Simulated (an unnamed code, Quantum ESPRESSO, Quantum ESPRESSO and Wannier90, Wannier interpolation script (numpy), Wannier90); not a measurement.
# AlPt: spin Hall conductivity from Wannier functions

Aim: the intrinsic spin Hall conductivity of AlPt and its change with filling.

Main program and level: Quantum ESPRESSO and Wannier90; PBEsol, plane waves, spinors with spin–orbit coupling; Wannier interpolation.

This is a report of a sequence of runs, with most program output left out.

### 1. The starting structure

It takes space group Pm-3m (No. 221, cubic). Conventional cell: a = 3.092 Å, b = 3.092 Å, c = 3.092 Å, α = 90.00°, β = 90.00°, γ = 90.00°. Nearest to Al lie 8 Pt at 2.68 Å. Pt has 8 Al at 2.68 Å nearest. Farther neighbours are not listed.

As a file:

```cif
data_structure
_symmetry_space_group_name_H-M 'P 1'
_symmetry_Int_Tables_number 1
_cell_length_a 3.0915
_cell_length_b 3.0915
_cell_length_c 3.0915
_cell_angle_alpha 90.000
_cell_angle_beta 90.000
_cell_angle_gamma 90.000
_cell_volume 29.55
loop_
_atom_site_label
_atom_site_type_symbol
_atom_site_fract_x
_atom_site_fract_y
_atom_site_fract_z
_atom_site_occupancy
Al1 Al 0.00000 0.00000 0.00000 1
Pt2 Pt 0.50000 0.50000 0.50000 1
```

The cell is taken from the Materials Project. The cell comes from a database of computed structures and need not be a phase that has been made.

### 2. SCF on spinors

A spin Hall current needs spin–orbit coupling here, so the states are spinors from the start. The run fixes the density and the energy scale for the windows of the Wannier step.

Input file scf.in:

```
&control
  calculation = 'scf', prefix = 'w', outdir = './tmp', pseudo_dir = './pseudo'
/
&system
  ibrav = 0, nat = 2, ntyp = 2
  ecutwfc = 71
  occupations = 'smearing', smearing = 'fd', degauss = 0.003675
  nbnd = 37
  noncolin = .true., lspinorb = .true.
/
&electrons
  conv_thr = 1e-09, mixing_beta = 0.4, mixing_mode = 'plain', electron_maxstep = 100
/
CELL_PARAMETERS angstrom
 3.09154600 0.00000000 0.00000000
 0.00000000 3.09154600 0.00000000
 0.00000000 0.00000000 3.09154600
ATOMIC_SPECIES
 Al 1.0 Al.upf
 Pt 1.0 Pt.upf
ATOMIC_POSITIONS crystal
 Al 0.00000000 0.00000000 0.00000000
 Pt 0.50000000 0.50000000 0.50000000
K_POINTS automatic
 7 7 7 0 0 0
```

Started as:

```
OMP_NUM_THREADS=1 mpirun -n 2 pw.x -nk 2 -in scf.in > scf.out
```

Elapsed: 14 s, on 2 MPI ranks of Arm Neoverse V2, shared host; 29 s of CPU time.

Numbers from this step:

- Fermi energy: 17.08 eV

The run, held to time reversal, converged; its Fermi energy lies at 17.08 eV on this program's zero.

### 3. States along a path

A path that lies mostly off the mesh serves as the test of the interpolation.

Input file bands.in:

```
&control
  calculation = 'bands', prefix = 'w', outdir = './tmp', pseudo_dir = './pseudo', verbosity = 'low'
/
&system
  ibrav = 0, nat = 2, ntyp = 2
  ecutwfc = 71
  occupations = 'smearing', smearing = 'fd', degauss = 0.003675
  nbnd = 37
  noncolin = .true., lspinorb = .true.
/
&electrons
  conv_thr = 1e-09, mixing_beta = 0.4, mixing_mode = 'plain', electron_maxstep = 100, diago_full_acc = .true.
/
CELL_PARAMETERS angstrom
 3.09154600 0.00000000 0.00000000
 0.00000000 3.09154600 0.00000000
 0.00000000 0.00000000 3.09154600
ATOMIC_SPECIES
 Al 1.0 Al.upf
 Pt 1.0 Pt.upf
ATOMIC_POSITIONS crystal
 Al 0.00000000 0.00000000 0.00000000
 Pt 0.50000000 0.50000000 0.50000000
K_POINTS crystal_b
6
 0.00000000 0.00000000 0.00000000 10
 0.00000000 0.50000000 0.00000000 10
 0.50000000 0.50000000 0.00000000 10
 0.00000000 0.00000000 0.00000000 10
 0.50000000 0.50000000 0.50000000 10
 0.00000000 0.50000000 0.00000000 10
```

Started as:

```
OMP_NUM_THREADS=1 mpirun -n 2 pw.x -nk 2 -in bands.in > bands.out
```

Elapsed: 32 s, on 2 MPI ranks; 63 s of CPU time.

### 4. Non-self-consistent run

This interface needs every point of a uniform mesh, without symmetry, and many empty states for the outer window.

Input file nscf.in:

```
&control
  calculation = 'nscf', prefix = 'w', outdir = './tmp', pseudo_dir = './pseudo', verbosity = 'low'
/
&system
  ibrav = 0, nat = 2, ntyp = 2
  ecutwfc = 71
  occupations = 'smearing', smearing = 'fd', degauss = 0.003675
  nbnd = 62
  noncolin = .true., lspinorb = .true.
  nosym = .true., noinv = .true.
/
&electrons
  conv_thr = 1e-09, mixing_beta = 0.4, mixing_mode = 'plain', electron_maxstep = 100, diago_full_acc = .true.
/
CELL_PARAMETERS angstrom
 3.09154600 0.00000000 0.00000000
 0.00000000 3.09154600 0.00000000
 0.00000000 0.00000000 3.09154600
ATOMIC_SPECIES
 Al 1.0 Al.upf
 Pt 1.0 Pt.upf
ATOMIC_POSITIONS crystal
 Al 0.00000000 0.00000000 0.00000000
 Pt 0.50000000 0.50000000 0.50000000
K_POINTS crystal
125
 0.0000000000 0.0000000000 0.0000000000 0.00800000
 0.0000000000 0.0000000000 0.2000000000 0.00800000
 0.0000000000 0.0000000000 0.4000000000 0.00800000
 ... (the rest of the uniform mesh)
```

Started as:

```
OMP_NUM_THREADS=1 mpirun -n 2 pw.x -nk 2 -in nscf.in > nscf.out
```

Elapsed: 2.6 min, on 2 MPI ranks; 5.2 min of CPU time.

### 5. The interface to Wannier90

Overlaps between neighbouring points give spreads and the position operator; the spin matrices serve the spin current.

Input file pw2wan.in:

```
&inputpp
  outdir = './tmp', prefix = 'w', seedname = 'w'
  write_mmn = .true., write_amn = .true., write_spn = .true., spn_formatted = .true.
/
```

Started as:

```
OMP_NUM_THREADS=1 mpirun -n 2 pw2wannier90.x -in pw2wan.in > pw2wannier90.out
```

Run time: 36 s. Hardware: 2 MPI ranks; 73 s of CPU time.

### 6. Wannier90

The subspace is chosen for smoothness across the zone with the frozen states kept; with no localisation steps the functions are the projections of the trial orbitals on that subspace.

Input file w.win:

```
num_wann = 26
num_bands = 54
exclude_bands = 1-8
dis_win_max = 49.78
dis_froz_max = 20.08
dis_num_iter = 100
dis_conv_tol = 1e-7
dis_mix_ratio = 0.8
num_iter = 0
conv_tol = 1e-6
conv_window = 4
num_print_cycles = 50
guiding_centres = true
spinors = true
spn_formatted = true
write_u_matrices = true
begin projections
f=0.000000,0.000000,0.000000:s;p
f=0.500000,0.500000,0.500000:s;p;d
end projections
begin unit_cell_cart
ang
 3.09154600 0.00000000 0.00000000
 0.00000000 3.09154600 0.00000000
 0.00000000 0.00000000 3.09154600
end unit_cell_cart
begin atoms_frac
Al 0.00000000 0.00000000 0.00000000
Pt 0.50000000 0.50000000 0.50000000
end atoms_frac
mp_grid = 5 5 5
begin kpoints
 0.0000000000 0.0000000000 0.0000000000
 0.0000000000 0.0000000000 0.2000000000
 0.0000000000 0.0000000000 0.4000000000
 ... (the rest of the uniform mesh)
end kpoints
```

Started as:

```
OMP_NUM_THREADS=1 mpirun -n 2 wannier90.x w > wannier90.out
```

This step gave:

| Item | Value |
| --- | --- |
| gauge-invariant spread | 23.44 Å² |
| diagonal spread | 7.01e-4 Å² |
| off-diagonal spread | 16.38 Å² |
| total spread | 39.82 Å² |

### 7. Check of the interpolation

Before any sum the model is held against the path.

Input file w.win:

```
(the same file with)
geninterp = true
```

Started as:

```
OMP_NUM_THREADS=1 postw90.x w > geninterp.out
```

Wannier model against the run's bands. Electronic bands along the path, in eV, zero at the Fermi level; # counts the bands kept:

| point | #5 | #6 | #9 | #10 | #11 | #12 | #13 | #14 |
| --- | --- | --- | --- | --- | --- | --- | --- | --- |
| Γ | -3.02 | -3.02 | -2.24 | -2.24 | 3.00 | 3.00 | 3.92 | 3.92 |
| halfway | -3.84 | -3.84 | -2.52 | -2.52 | 0.14 | 0.14 | 5.34 | 5.34 |
| X | -4.59 | -4.59 | -2.48 | -2.48 | -0.99 | -0.99 | 10.51 | 10.51 |
| halfway | -4.25 | -4.25 | -3.13 | -3.13 | -1.05 | -1.05 | 4.32 | 4.32 |
| M | -3.73 | -3.73 | -3.02 | -3.02 | -1.56 | -1.56 | 0.72 | 0.72 |
| halfway | -4.38 | -4.38 | -3.15 | -3.15 | 0.88 | 0.88 | 1.97 | 1.97 |
| Γ | -3.02 | -3.02 | -2.24 | -2.24 | 3.00 | 3.00 | 3.92 | 3.92 |
| halfway | -4.75 | -4.75 | -3.62 | -3.62 | 2.61 | 2.61 | 2.65 | 2.65 |
| R | -1.53 | -1.53 | 0.21 | 0.21 | 0.42 | 0.42 | 1.87 | 1.87 |
| halfway | -4.47 | -4.47 | -1.85 | -1.85 | -0.86 | -0.86 | 4.05 | 4.05 |
| X | -4.59 | -4.59 | -2.48 | -2.48 | -0.99 | -0.99 | 10.51 | 10.51 |

The same for DFT:

```csv
point,#5,#6,#9,#10,#11,#12,#13,#14
Γ,-3.02,-3.02,-2.24,-2.24,3.00,3.00,3.92,3.92
X,-4.60,-4.60,-2.48,-2.48,-1.01,-1.01,5.95,5.95
M,-3.73,-3.73,-3.01,-3.01,-1.56,-1.56,0.80,0.80
Γ,-3.02,-3.02,-2.24,-2.24,3.00,3.00,3.92,3.92
R,-1.52,-1.52,0.41,0.41,0.43,0.43,2.08,2.08
X,-4.60,-4.60,-2.48,-2.48,-1.01,-1.01,5.95,5.95
```

Numbers from this step:

| Item | Value |
| --- | --- |
| miss along the path near the Fermi energy, r.m.s. | 0.0506 eV |
| miss along the path near the Fermi energy, largest | 0.1954 eV |

### 8. Interpolation on dense meshes

The spin Berry curvature peaks sharply where spin–orbit coupling splits states near the Fermi energy, so the sum is repeated on finer meshes, and a temperature smooths the occupation step.

A script takes Wannier90's subspace and gauge as they are, with no iterations of its own, and reads the exact spin matrices. Pairs of states closer than 0.02 eV are damped in the spin and orbital sums (the key broadening serves the optics alone). Meshes are rounded to multiples of the Wannier mesh, and the results are averaged over the point group, which imposes its zeros and equalities. The key l_leaves_out drops the listed p shells from the orbital operator. 

Input file berry.in:

```
seed = w
model = wannier90
reduce_mesh = true
fermi_energy = 17.07569
temperature = 300
threads = 2
electrons = 13
meshes = 30 30 30  70 70 70  100 100 100
outer_window = 5.12 49.78
frozen_window = 5.12 20.08
l_leaves_out = 4  # p shells of the metals
broadening = 0.1
```

Started as:

```
python berry.py berry.in
```

The job ended after 51 s (2 threads; peak memory 0.4 GiB).

The model misses the run's bands near the Fermi energy by more than 50 meV r.m.s. or 400 meV, so its sums are not taken as properties.

This step gave:

- least singular value of the projections: 0.2212
- miss along the path near the Fermi energy, r.m.s.: 0.0506 eV
- miss along the path near the Fermi energy, largest: 0.1954 eV

### 9. Spin Hall conductivity by postw90

postw90 gives one component by its own formula, as a check of size and sign.

Input file w.win:

```
(the same file with)
berry = true
berry_task = shc
shc_method = qiao
berry_kmesh = 20 20 20
shc_alpha = 1
shc_beta = 2
shc_gamma = 3
kubo_adpt_smr = false
kubo_smr_fixed_en_width = 0.05
fermi_energy_min = 16.0757
fermi_energy_max = 18.0757
fermi_energy_step = 0.1
```

Started as:

```
OMP_NUM_THREADS=1 mpirun -n 2 postw90.x w > shc.out
```

Hardware: 2 MPI ranks.

T = 0 K, mesh [20, 20, 20]. The spin Hall conductivity, z:xy by shift of the Fermi energy, zero at the Fermi energy typed for the model:

```
shift of the Fermi energy (eV)  spin Hall conductivity, z:xy ((hbar/e) S/cm)
                        -1.000                                           652
                        -0.900                                           646
                        -0.800                                          1188
                        -0.700                                          1050
                        -0.600                                          1239
                        -0.500                                           657
                        -0.400                                           688
                        -0.300                                           677
                        -0.200                                           390
                        -0.100                                           370
                         0.000                                           354
                         0.100                                           303
                         0.200                                           204
                         0.300                                           197
                         0.400                                           177
                         0.500                                          29.4
                         0.600                                          27.7
                         0.700                                          20.1
                         0.800                                         -24.5
                         0.900                                         -81.8
                         1.000                                         -2101
```

The scan is centred on the Fermi energy typed for the model. At zero temperature and on this coarse mesh it is a rough check.

### 10. Results

| Quantity | Value |
| --- | --- |
| Hall conductivities | none obtained |

**Reading.** No Hall value is taken from this chain: the model missed its limits, as told above.

[Logs and program files are shortened in this print: banners, set-up blocks, solver, clock and traceback lines can be left out without a mark of their own.]

[Logs are printed without paths, hosts, clocks, repeated set-up lines and the standing remarks that a program may print on its own settings, such as how far it seeks lower states.]

[Hosts, paths, dates, database ids (printed as entryN), source tags and the programs' standing remarks are cut or masked in the printed files.]

[Where a cell is said to come from a database of computed structures, the database is the Materials Project.]

[Lattice constants of own cells that a recipe calls measured were typed without a cited source.]

[This study's Quantum ESPRESSO runs used version 7.5.]
